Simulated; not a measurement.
# Bands by layer and vacuum level of monolayer CrO2, part 3 of 3

Aim: the bands that angle-resolved photoemission would see on monolayer CrO2, and the vacuum level.

DFT, LDA+U, plane-wave PAW, default files, scalar-relativistic.

So far, work function, upper face (eV): step 3 (relaxation) 7.64; step 4 (bands by layer) 7.64.

### Step 8. Other settings

This step: DFT, LDA+U, plane-wave PAW, default files, scalar-relativistic; changed: hamiltonian.hubbard = {"sites": [{"species": "Cr", "l": "d", "u_eff": 6.0}], "double_counting": "fll"}, scf.convergence.dr2_threshold = 1e-08.

Some settings are changed to see whether the read-outs move.

Contents of input.yaml:

```yaml
crystal:
  lattice:
    - [2.9800511108, 1.0e-10, 0.0]
    - [1.60408608, 2.5114960623, 0.0]
    - [0.0, 0.0, 16.9246448606]
  atoms:
    - { symbol: O, position: [0.3339798247, 0.3339798247, 0.5520206408] }
    - { symbol: Cr, position: [0.0, 0.0, 0.5], spin: 3.0 }
    - { symbol: O, position: [0.6660201753, 0.6660201753, 0.4479793592] }
magnetization:
  spin_polarized: true
kpoints:
  mp_grid: { grid: [14, 14, 1] }
scf:
  occupations: { method: fermi_dirac, width: 0.05 }
  n_extra_bands: 8
  convergence: { dr2_threshold: 1.0e-08 }
hamiltonian:
  xc: lda
  pseudopotentials: { kind: paw }
  hubbard: { sites: [{ species: Cr, l: d, u_eff: 6.0 }], double_counting: fll }
output:
  forces: true
  write_potential: true
  volumetric_format: []
  dos:
    projected: true
    de: 0.05
    e_range: [-30, 12]
    method: { smearing: { sigma: 0.15, scheme: gaussian } }
```

Started as:

```
dft run input.yaml --threads 2 --pin off --max-ram 4096MiB --backend cpu --events-out ev --progress --plain --runs-dir out
```

The job ended after 2.4 min (2 threads of Arm Neoverse N1, shared host; peak memory 1.3 GiB; 4.7 min of CPU time).

Numbers from this step:

```
free energy               : -4428.5433 eV
energy at zero smearing   : -4428.5370 eV
smearing term TS          : 0.01250 eV
Fermi energy              : -3.941 eV
absolute magnetization    : 3.422 μB
site moments              : -0.3215, 2.162, -0.3215 μB
DOS at the Fermi level    : 1.495 states/eV/cell
work function, upper face : 7.853 eV
work function, lower face : 7.853 eV
```

The DOS has structure finer than the step of the table below, so its rows give means over 1 eV, whole bins alone (the curve runs from -20.4 to 8.97 eV). Peaks (eV: height): total -4.0: 3.69, -2.6: 3.47, 4.6: 3.89, 5.1: 4.58; O 2p -4.0: 2.71, -2.6: 2.55, -0.9: 2.56, 4.5: 0.854; Cr 3d -3.5: 1.07, 4.6: 2.91, 5.1: 4.15, 5.9: 1.65; Cr 4p* 8.6: 0.874; O 2s -16.7: 2.96.

* holds the states left over by the projection beside any projected weight of its own. Table of DOS by E, zero at the Fermi level; means over each step; values in states/eV/cell:

| E (eV) | total | O 2p | Cr 3d | Cr 4p* | O 2s | Cr 4s |
| --- | --- | --- | --- | --- | --- | --- |
| -19 | 0.0461 | 0.00113 | 0.00102 | 1.1e-4 | 0.0293 | 0.0145 |
| -18 | 0.673 | 0.0182 | 0.0166 | 0.00643 | 0.479 | 0.152 |
| -17 | 2.20 | 0.0309 | 0.184 | 0.0218 | 1.88 | 0.0740 |
| -16 | 1.08 | 0.00458 | 0.0967 | 0.00759 | 0.971 | 0.00125 |
| -15 | 2.7e-5 | 0 | 0 | 0 | 2.6e-5 | 0 |
| -14 | 0 | 0 | 0 | 0 | 0 | 0 |
| -13 | 0 | 0 | 0 | 0 | 0 | 0 |
| -12 | 0 | 0 | 0 | 0 | 0 | 0 |
| -11 | 0 | 0 | 0 | 0 | 0 | 0 |
| -10 | 0 | 0 | 0 | 0 | 0 | 0 |
| -9 | 0 | 0 | 0 | 0 | 0 | 0 |
| -8 | 0 | 0 | 0 | 0 | 0 | 0 |
| -7 | 0.290 | 0.122 | 0.157 | 0.00225 | 0.00508 | 0.00362 |
| -6 | 0.832 | 0.349 | 0.459 | 0.00887 | 0.0115 | 0.00337 |
| -5 | 1.68 | 1.03 | 0.574 | 0.0155 | 0.0317 | 0.0250 |
| -4 | 3.22 | 2.26 | 0.823 | 0.0399 | 0.0485 | 0.0404 |
| -3 | 2.46 | 1.56 | 0.819 | 0.0361 | 0.0324 | 0.0178 |
| -2 | 2.22 | 1.65 | 0.495 | 0.0291 | 0.0223 | 0.0205 |
| -1 | 2.58 | 2.01 | 0.487 | 0.0383 | 0.0189 | 0.0207 |
| 0 | 1.48 | 1.01 | 0.411 | 0.0378 | 0.0127 | 0.00578 |
| 1 | 0.243 | 0.149 | 0.0834 | 0.00948 | 7.3e-4 | 6.1e-4 |
| 2 | 0 | 0 | 0 | 0 | 0 | 0 |
| 3 | 0.137 | 0.0397 | 0.0797 | 0.00510 | 0.0125 | 1.9e-4 |
| 4 | 1.98 | 0.555 | 1.26 | 0.0660 | 0.0895 | 0.00731 |
| 5 | 2.88 | 0.363 | 2.42 | 0.0620 | 0.0132 | 0.0175 |
| 6 | 1.73 | 0.358 | 1.22 | 0.0598 | 0.0884 | 0.00425 |
| 7 | 0.430 | 0.0831 | 0.189 | 0.0805 | 0.0243 | 0.0530 |
| 8 | 0.705 | 0.0115 | 0.0110 | 0.555 | 0.0308 | 0.0966 |

Maxima picked by a test of local sharpness, so broad peaks and shoulders can be missing; peaks within 0.45 eV of a curve's cut are left out. Valence peaks, by row:

| photon energy (eV) | binding energy (eV) | height (% of the maximum within 13 eV) | main shell | its share (%) |
| --- | --- | --- | --- | --- |
| 100 | 16.65 | 88.37 | O 2s | 86.81 |
| 100 | 6.15 | 33.59 | Cr 3d | 62.2 |
| 100 | 3.9 | 100 | O 2p | 65.73 |
| 100 | 2.6 | 87.35 | O 2p | 67.6 |
| 100 | 1.15 | 80.86 | O 2p | 73.81 |
| 250 | 16.65 | 194 | O 2s | 91.71 |
| 250 | 6.15 | 39.73 | Cr 3d | 74.3 |
| 250 | 3.8 | 100 | O 2p | 47.84 |
| 250 | 2.65 | 86.16 | O 2p | 50.08 |
| 250 | 1.2 | 75.79 | O 2p | 57.65 |
| 1487 | 16.65 | 1036 | O 2s | 98.45 |
| 1487 | 6.15 | 36.56 | Cr 3d | 67.07 |
| 1487 | 3.85 | 100 | Cr 3d | 38.75 |
| 1487 | 2.65 | 79.95 | Cr 3d | 41.64 |
| 1487 | 1.2 | 66.53 | O 2p | 43.2 |
| 5415 | 16.65 | 2171 | O 2s | 99.19 |
| 5415 | 6.2 | 24.64 | O 2s | 47.88 |
| 5415 | 4.9 | 61.07 | O 2s | 51.68 |
| 5415 | 4.55 | 62.46 | O 2s | 47.16 |
| 5415 | 3.9 | 100 | O 2s | 52.65 |
| 5415 | 2.65 | 67.37 | O 2s | 49.04 |
| 5415 | 1.2 | 55.17 | O 2s | 35.97 |

Spectra as before, but with a recipe of its own (widths, and in some runs the light), which changes peak heights and what is resolved: Gaussian 0.1 eV, Lorentzian 0.2 eV plus 0 times the binding energy, linear light, analyser at 0°, emission 60° from the normal, Fermi edge at 300 K; some photon energies differ too.

Side by side:

| quantity | this run | base run | difference |
| --- | --- | --- | --- |
| work function, upper face (eV) | 7.8531 | 7.6426 | 0.211 |
| work function, lower face (eV) | 7.8531 | 7.6426 | 0.211 |
| DOS at the Fermi level (states/eV/cell) | 1.4952 | 1.226 | 0.269 |

One result that differs is the work function, upper face, 7.85 eV against 7.64 eV.

The work function move by 0.21 eV at most against the base run.

### Step 9. Summary of results

| Quantity | Value |
| --- | --- |
| work function | 7.64 eV |

**Reading.** The Fermi level of monolayer CrO2 lies 7.64 eV below the vacuum. At 1486.7 eV the valence spectrum has its highest listed peaks within 13 eV at 1.2 eV (mixed, O 2p leading), 3.0 eV (mixed, O 2p leading), 4.5 eV (mixed, O 2p leading) and 4.8 eV (mixed, Cr 3d leading), and the deeper O 2s line at 16.9 eV is higher still. The shell named is the one with most of the intensity, cross sections included, not always the one with most states there. In the main run, from 1486.7 eV towards hard X-rays the O 2s share grows by 17 points, as its cross section falls more slowly with photon energy than those of the shells it gains on. The state is magnetic, reached from one typed start. The structure comes from a computed Materials Project entry, not from a measurement. The in-plane lattice is the parent's, not this functional's own. Small or evenly spaced maxima in the DOS and spectra can be ripples of the k-mesh.

[Logs are printed without paths, hosts, clocks, repeated set-up lines and the standing remarks that a program may print on its own settings, such as how far it seeks lower states.]

[Hosts, paths, dates, database ids (printed as entryN), source tags and the programs' standing remarks are cut or masked in the printed files.]

[Maps of the electrostatic potential energy from the program leave out the sawtooth potential of an applied field or a dipole correction, so their vacuum need not be flat; work functions include it.]
